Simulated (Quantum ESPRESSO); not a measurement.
# CuS2 (Villamaninite): which magnetic order is lowest, part 2 of 2

Aim: find out which collinear order of CuS2 (Villamaninite) costs least.

Quantum ESPRESSO 7.5; PBEsol with U = 6 eV on Cu d (ortho-atomic projectors); plane waves with GBRV 1.5 PBEsol potentials, no spin-orbit coupling.

So far: Set-up; Run 1, typed as ferro ++++.

**3. Run 2, typed as antiferro ++−−**

Contents of pw.in:

```
&CONTROL
  calculation = 'scf'
  prefix = 'pwscf'
  outdir = './tmp'
  pseudo_dir = './pseudo'
  disk_io = 'nowf'
/
&SYSTEM
  ibrav = 0
  nat = 12
  ntyp = 3
  ecutwfc = 40
  ecutrho = 280
  nbnd = 79
  occupations = 'smearing'
  smearing = 'fd'
  degauss = 0.00367493
  nspin = 2
  starting_magnetization(1) = 0.0526
  starting_magnetization(2) = -0.0526
  starting_magnetization(3) = 0
/
&ELECTRONS
  conv_thr = 2.4d-08
  electron_maxstep = 150
  mixing_beta = 0.3
/
ATOMIC_SPECIES
Cu1    63.5460 cu_pbesol_v1.2.uspp.F.UPF
Cu2    63.5460 cu_pbesol_v1.2.uspp.F.UPF
S      32.0600 s_pbesol_v1.4.uspp.F.UPF
CELL_PARAMETERS angstrom
   5.7891000000    0.0000000000    0.0000000000
   0.0000000000    5.7891000000    0.0000000000
   0.0000000000    0.0000000000    5.7891000000
ATOMIC_POSITIONS crystal
Cu1     0.0000000000    0.0000000000    0.0000000000
Cu1     0.5000000000    0.0000000000    0.5000000000
Cu2     0.5000000000    0.5000000000    0.0000000000
Cu2     0.0000000000    0.5000000000    0.5000000000
S       0.3987800000    0.3987800000    0.3987800000
S       0.1012200000    0.6012200000    0.8987800000
S       0.8987800000    0.1012200000    0.6012200000
S       0.6012200000    0.8987800000    0.1012200000
S       0.6012200000    0.6012200000    0.6012200000
S       0.8987800000    0.3987800000    0.1012200000
S       0.1012200000    0.8987800000    0.3987800000
S       0.3987800000    0.1012200000    0.8987800000
K_POINTS automatic
4 4 4 0 0 0
HUBBARD {ortho-atomic}
U Cu1-3d 6.0000
U Cu2-3d 6.0000
```

Run with:

```
OMP_NUM_THREADS=1 mpirun -n 4 pw.x -nk 4 -in pw.in > pw.out
```

What it wrote:

```text
[banner, memory and clock lines left out]
Program PWSCF v.7.5 starts

     Message from routine setup:
     using ibrav=0 with symmetry is DISCOURAGED, use correct ibrav instead

     bravais-lattice index     =            0
     lattice parameter (alat)  =      10.9398  a.u.
     unit-cell volume          =    1309.2716 (a.u.)^3
     number of atoms/cell      =           12
     number of atomic types    =            3
     number of electrons       =       124.00
     number of Kohn-Sham states=           79
     kinetic-energy cutoff     =      40.0000  Ry
     charge density cutoff     =     280.0000  Ry
     scf convergence threshold =      2.4E-08
     mixing beta               =       0.3000
     number of iterations used =            8  plain     mixing
     Exchange-correlation= SLA  PW   PSX  PSC
                           (   1   4  10   8   0   0   0)
     Hubbard projectors: ortho-atomic
     Hubbard parameters of DFT+U (Dudarev formulation) in eV:
     U(Cu1-3d) =  6.0000
     U(Cu2-3d) =  6.0000

     Internal variables: lda_plus_u =T, lda_plus_u_kind = 0

     Internal variables: orbital_resolved =F, hub_pot_fix =F, apply_U = F

     celldm(1)=  10.939814  celldm(2)=   0.000000  celldm(3)=   0.000000
     celldm(4)=   0.000000  celldm(5)=   0.000000  celldm(6)=   0.000000

     crystal axes: (cart. coord. in units of alat)
               a(1) = (   1.000000   0.000000   0.000000 )
               a(2) = (   0.000000   1.000000   0.000000 )
               a(3) = (   0.000000   0.000000   1.000000 )

     reciprocal axes: (cart. coord. in units 2 pi/alat)
               b(1) = (  1.000000  0.000000  0.000000 )
               b(2) = (  0.000000  1.000000  0.000000 )
               b(3) = (  0.000000  0.000000  1.000000 )

     PseudoPot. # 1 for Cu read from file:
     cu_pbesol_v1.2.uspp.F.UPF
     Pseudo is Ultrasoft + core correction, Zval = 19.0

     PseudoPot. # 2 for Cu read from file:
     cu_pbesol_v1.2.uspp.F.UPF
     Pseudo is Ultrasoft + core correction, Zval = 19.0

     PseudoPot. # 3 for S  read from file:
     s_pbesol_v1.4.uspp.F.UPF
     Pseudo is Ultrasoft + core correction, Zval =  6.0

     atomic species   valence    mass     pseudopotential
     Cu1              19.00    63.54600     Cu( 1.00)
     Cu2              19.00    63.54600     Cu( 1.00)
     S                 6.00    32.06000     S ( 1.00)

     Starting magnetic structure
     atomic species   magnetization
     Cu1             0.053
     Cu2            -0.053
     S               0.000

      4 Sym. Ops., with inversion, found ( 2 have fractional translation)

   Cartesian axes

     site n.     atom                  positions (alat units)
         1        Cu1    tau(   1) = (   0.0000000   0.0000000   0.0000000  )
         2        Cu1    tau(   2) = (   0.5000000   0.0000000   0.5000000  )
         3        Cu2    tau(   3) = (   0.5000000   0.5000000   0.0000000  )
         4        Cu2    tau(   4) = (   0.0000000   0.5000000   0.5000000  )
         5        S      tau(   5) = (   0.3987800   0.3987800   0.3987800  )
         6        S      tau(   6) = (   0.1012200   0.6012200   0.8987800  )
         7        S      tau(   7) = (   0.8987800   0.1012200   0.6012200  )
         8        S      tau(   8) = (   0.6012200   0.8987800   0.1012200  )
         9        S      tau(   9) = (   0.6012200   0.6012200   0.6012200  )
        10        S      tau(  10) = (   0.8987800   0.3987800   0.1012200  )
        11        S      tau(  11) = (   0.1012200   0.8987800   0.3987800  )
        12        S      tau(  12) = (   0.3987800   0.1012200   0.8987800  )

     number of k points=    30  Fermi-Dirac smearing, width (Ry)=  0.0037
                       cart. coord. in units 2pi/alat
        k(    1) = (   0.0000000   0.0000000   0.0000000), wk =   0.0156250
        k(    2) = (   0.0000000   0.0000000   0.2500000), wk =   0.0312500
        k(    3) = (   0.0000000   0.0000000  -0.5000000), wk =   0.0156250
        k(    4) = (   0.0000000   0.2500000   0.2500000), wk =   0.0625000
        k(    5) = (   0.0000000   0.2500000  -0.5000000), wk =   0.0312500
        [... 25 further k-points ...]

     Dense  grid:   103383 G-vectors     FFT dimensions: (  60,  60,  60)

     Smooth grid:    44713 G-vectors     FFT dimensions: (  48,  45,  48)

     Generating pointlists ...
     new r_m :   0.1748 (alat units)  1.9120 (a.u.) for type    1
     new r_m :   0.1748 (alat units)  1.9120 (a.u.) for type    2
     new r_m :   0.1446 (alat units)  1.5823 (a.u.) for type    3

     Initial potential from superposition of free atoms

     starting charge     119.9997, renormalised to     124.0000

     STARTING HUBBARD OCCUPATIONS:

     =================== HUBBARD OCCUPATIONS ===================
     ------------------------ ATOM    1 ------------------------
     Tr[ns(  1)] (up, down, total) =   5.00000  3.00000  8.00000
     Atomic magnetic moment for atom   1 =   2.00000
     [... lines left out ...]
     ------------------------ ATOM    2 ------------------------
     Tr[ns(  2)] (up, down, total) =   5.00000  3.00000  8.00000
     Atomic magnetic moment for atom   2 =   2.00000
     [... lines left out ...]
     ------------------------ ATOM    3 ------------------------
     Tr[ns(  3)] (up, down, total) =   3.00000  5.00000  8.00000
     Atomic magnetic moment for atom   3 =  -2.00000
     [... lines left out ...]
     ------------------------ ATOM    4 ------------------------
     Tr[ns(  4)] (up, down, total) =   3.00000  5.00000  8.00000
     Atomic magnetic moment for atom   4 =  -2.00000
     [... lines left out ...]
     Number of occupied Hubbard levels =   32.0000

     Atomic wfc used for Hubbard projectors are orthogonalized

     Starting wfcs are   84 randomized atomic wfcs

     Self-consistent Calculation

     iteration #  1     ecut=    40.00 Ry     beta= 0.30
     Davidson diagonalization with overlap
     ethr =  1.00E-02,  avg # of iterations =  5.4

     =================== HUBBARD OCCUPATIONS ===================
     ------------------------ ATOM    1 ------------------------
     Tr[ns(  1)] (up, down, total) =   4.85688  4.31268  9.16956
     Atomic magnetic moment for atom   1 =   0.54421
     [... lines left out ...]
     ------------------------ ATOM    2 ------------------------
     Tr[ns(  2)] (up, down, total) =   4.85688  4.31268  9.16956
     Atomic magnetic moment for atom   2 =   0.54421
     [... lines left out ...]
     ------------------------ ATOM    3 ------------------------
     Tr[ns(  3)] (up, down, total) =   4.31152  4.85708  9.16860
     Atomic magnetic moment for atom   3 =  -0.54556
     [... lines left out ...]
     ------------------------ ATOM    4 ------------------------
     Tr[ns(  4)] (up, down, total) =   4.31152  4.85708  9.16860
     Atomic magnetic moment for atom   4 =  -0.54556
     [... lines left out ...]
     Number of occupied Hubbard levels =   36.6763

     total energy              =   -1805.37666296 Ry
     estimated scf accuracy    <       1.34225073 Ry

     total magnetization       =    -0.00 Bohr mag/cell
     absolute magnetization    =     3.04 Bohr mag/cell

     iteration #  2     ecut=    40.00 Ry     beta= 0.30
     Davidson diagonalization with overlap
     ethr =  1.08E-03,  avg # of iterations =  3.0

     total energy              =   -1805.78724272 Ry
     estimated scf accuracy    <       0.77229712 Ry

     total magnetization       =     0.00 Bohr mag/cell
     absolute magnetization    =     0.92 Bohr mag/cell

     [... further iterations left out ...]

     iteration # 16     ecut=    40.00 Ry     beta= 0.30
     Davidson diagonalization with overlap
     ethr =  3.61E-10,  avg # of iterations =  3.2

     total energy              =   -1805.84989509 Ry
     estimated scf accuracy    <       0.00000026 Ry

     total magnetization       =    -0.00 Bohr mag/cell
     absolute magnetization    =     0.00 Bohr mag/cell

     iteration # 17     ecut=    40.00 Ry     beta= 0.30
     Davidson diagonalization with overlap
     ethr =  2.06E-10,  avg # of iterations =  1.9

     Magnetic moment per site  (integrated on atomic sphere of radius R)
     atom   1 (R=0.175)  charge= 17.6045  magn= -0.0000
     atom   2 (R=0.175)  charge= 17.6045  magn= -0.0000
     atom   3 (R=0.175)  charge= 17.6045  magn= -0.0000
     atom   4 (R=0.175)  charge= 17.6045  magn= -0.0000
     atom   5 (R=0.145)  charge=  2.9446  magn= -0.0000
     atom   6 (R=0.145)  charge=  2.9446  magn= -0.0000
     atom   7 (R=0.145)  charge=  2.9446  magn=  0.0000
     atom   8 (R=0.145)  charge=  2.9446  magn=  0.0000
     atom   9 (R=0.145)  charge=  2.9446  magn= -0.0000
     atom  10 (R=0.145)  charge=  2.9446  magn= -0.0000
     atom  11 (R=0.145)  charge=  2.9446  magn=  0.0000
     atom  12 (R=0.145)  charge=  2.9446  magn=  0.0000

     End of self-consistent calculation

     =================== HUBBARD OCCUPATIONS ===================
     ------------------------ ATOM    1 ------------------------
     Tr[ns(  1)] (up, down, total) =   4.77225  4.77226  9.54451
     Atomic magnetic moment for atom   1 =  -0.00001
     [... lines left out ...]
     ------------------------ ATOM    2 ------------------------
     Tr[ns(  2)] (up, down, total) =   4.77225  4.77226  9.54451
     Atomic magnetic moment for atom   2 =  -0.00001
     [... lines left out ...]
     ------------------------ ATOM    3 ------------------------
     Tr[ns(  3)] (up, down, total) =   4.77226  4.77226  9.54452
     Atomic magnetic moment for atom   3 =  -0.00000
     [... lines left out ...]
     ------------------------ ATOM    4 ------------------------
     Tr[ns(  4)] (up, down, total) =   4.77226  4.77226  9.54452
     Atomic magnetic moment for atom   4 =  -0.00000
     [... lines left out ...]
     Number of occupied Hubbard levels =   38.1781

     [... lines left out ...]
     the Fermi energy is     9.1564 ev

!    total energy              =   -1805.84989512 Ry
     estimated scf accuracy    <          8.9E-09 Ry
     smearing contrib. (-TS)   =      -0.00337927 Ry
     internal energy E=F+TS    =   -1805.84651585 Ry

     The total energy is F=E-TS. E is the sum of the following terms:
     one-electron contribution =   -1493.31099554 Ry
     hartree contribution      =     806.32003407 Ry
     xc contribution           =    -220.92569255 Ry
     ewald contribution        =    -898.31099448 Ry
     Hubbard energy            =       0.38113266 Ry

     total magnetization       =    -0.00 Bohr mag/cell
     absolute magnetization    =     0.00 Bohr mag/cell

     convergence has been achieved in  17 iterations
```

The job ended after 3.5 min (4 MPI ranks of Intel Xeon Platinum 8488C (Sapphire Rapids), shared host; peak memory 1.4 GiB; 14 min of CPU time).

The spin moment in the atom's sphere vanishes on all atoms.

Read from the output:

- smearing term TS: 0.04598 eV
- magnetization: 0 μB
- absolute magnetization: 0 μB
- final state: non-magnetic

Valence density in the ac plane at fractional y = 0.000, with atoms of Cu within 0.2 Å of it. It is the smooth field of the valence electrons, not physical close to the nuclei.

Ten steps, logarithmic in the rise over the least value, from '0' (0 e/Å³) to '9' (59 e/Å³), each cell a mean:
```
8510112211100037
4200112210000013
1000111110000000
0000011100000000
0000000000000111
1000000121001121
1100002564101122
2110014896201112
2211003785100011
1221001342000001
1111000010000000
1110000001000000
0000000011110000
2100000112210001
6410000122211025
9620011122110148
```
Columns run along a (5.8 Å), rows up along c (5.8 Å). Atoms in or near the plane, at fractional coordinates: Cu at (0.00, 0.00), Cu at (0.50, 0.50).

**4. Run 3 (ferri +++−)**

Edit pw.in of step 3 so:

```diff
@@ -13,3 +13,3 @@
   ecutrho = 280
-  nbnd = 79
+  nbnd = 80
   occupations = 'smearing'
@@ -38,3 +38,3 @@
 Cu1     0.5000000000    0.0000000000    0.5000000000
-Cu2     0.5000000000    0.5000000000    0.0000000000
+Cu1     0.5000000000    0.5000000000    0.0000000000
 Cu2     0.0000000000    0.5000000000    0.5000000000
```

What it wrote:

```text
     [... lines left out ...]
Program PWSCF v.7.5 starts
     [... lines left out ...]
     number of atoms/cell      =           12
     [... lines left out ...]
     number of electrons       =       124.00
     number of Kohn-Sham states=           80
     kinetic-energy cutoff     =      40.0000  Ry
     charge density cutoff     =     280.0000  Ry
     scf convergence threshold =      2.4E-08
     [... lines left out ...]
      6 Sym. Ops., with inversion, found ( 4 have fractional translation)
     [... lines left out ...]
     number of k points=    14  Fermi-Dirac smearing, width (Ry)=  0.0037
     [... lines left out ...]
     iteration # 18     ecut=    40.00 Ry     beta= 0.30
     [... lines left out ...]
     Magnetic moment per site  (integrated on atomic sphere of radius R)
     atom   1 (R=0.175)  charge= 17.6045  magn=  0.0000
     atom   2 (R=0.175)  charge= 17.6045  magn=  0.0000
     atom   3 (R=0.175)  charge= 17.6045  magn=  0.0000
     atom   4 (R=0.175)  charge= 17.6045  magn=  0.0000
     atom   5 (R=0.145)  charge=  2.9446  magn=  0.0000
     atom   6 (R=0.145)  charge=  2.9446  magn=  0.0000
     atom   7 (R=0.145)  charge=  2.9446  magn=  0.0000
     atom   8 (R=0.145)  charge=  2.9446  magn=  0.0000
     atom   9 (R=0.145)  charge=  2.9446  magn=  0.0000
     atom  10 (R=0.145)  charge=  2.9446  magn=  0.0000
     atom  11 (R=0.145)  charge=  2.9446  magn=  0.0000
     atom  12 (R=0.145)  charge=  2.9446  magn=  0.0000
     [... lines left out ...]
     Tr[ns(  1)] (up, down, total) =   4.77225  4.77224  9.54449
     [... lines left out ...]
     Tr[ns(  2)] (up, down, total) =   4.77225  4.77224  9.54449
     [... lines left out ...]
     Tr[ns(  3)] (up, down, total) =   4.77225  4.77224  9.54449
     [... lines left out ...]
     Tr[ns(  4)] (up, down, total) =   4.77226  4.77223  9.54449
     [... lines left out ...]
     the Fermi energy is     9.1564 ev
!    total energy              =   -1805.84989513 Ry
     estimated scf accuracy    <          1.5E-09 Ry
     smearing contrib. (-TS)   =      -0.00337926 Ry
     [... lines left out ...]
     total magnetization       =     0.00 Bohr mag/cell
     absolute magnetization    =     0.00 Bohr mag/cell
     convergence has been achieved in  18 iterations
```

Run time: 2 min. Hardware: 4 MPI ranks; peak memory 1.1 GiB.

The spin moment in the atom's sphere vanishes on all atoms.

Numbers from this step:

```
smearing term TS       : 0.04598 eV
magnetization          : 0 μB
absolute magnetization : 0 μB
final state            : non-magnetic
```

**5. Ranking**

An order is kept where moments of 0.15 μB or more survive with the typed signs; meshes match where a doubled cell samples the same k points as the first cell.

Orders:

```
         start   final state  typed order kept  energy over the lowest (meV a seeded atom)  largest site moment (μB)  net moment (μB a cell of the first run)  mesh matched  CPU time (s)
    ferro ++++  non-magnetic                no                                           0                         0                                        0           yes           468
antiferro ++--  non-magnetic                no                                           0                         0                                        0           yes         838.4
    ferri +++-  non-magnetic                no                                           0                         0                                        0           yes         468.9
```

**6. Occupations of the corrected shells in the lowest state**

Occupations of the Hubbard shells:

```
block  type  shell  spin  electrons             occupation numbers
    1   Cu1     3d    up      4.772  0.935 0.935 0.966 0.968 0.968
    1   Cu1     3d  down      4.772  0.935 0.935 0.966 0.968 0.968
    2   Cu1     3d    up      4.772  0.935 0.935 0.966 0.968 0.968
    2   Cu1     3d  down      4.772  0.935 0.935 0.966 0.968 0.968
    3   Cu1     3d    up      4.772  0.935 0.935 0.966 0.968 0.968
    3   Cu1     3d  down      4.772  0.935 0.935 0.966 0.968 0.968
    4   Cu2     3d    up      4.772  0.935 0.935 0.966 0.968 0.968
    4   Cu2     3d  down      4.772  0.935 0.935 0.966 0.968 0.968
```

**7. Outcome**

```json
{
  "lowest state found": "non-magnetic (from ferro ++++, antiferro ++-- and ferri +++-)",
  "largest site moment": "0 μB"
}
```

In words: The lowest state carries no moment, and no start kept one. Only these 3 starts were compared; other wavevectors, canted and longer-period orders were not.

[Logs and program files are shortened in this print: banners, set-up blocks, solver, clock and traceback lines can be left out without a mark of their own.]

[Logs are printed without paths, hosts, clocks, repeated set-up lines and the standing remarks that a program may print on its own settings, such as how far it seeks lower states.]

[Hosts, paths, dates, database ids (printed as entryN), source tags and the programs' standing remarks are cut or masked in the printed files.]

[Where a cell is said to come from a database of computed structures, the database is the Materials Project.]
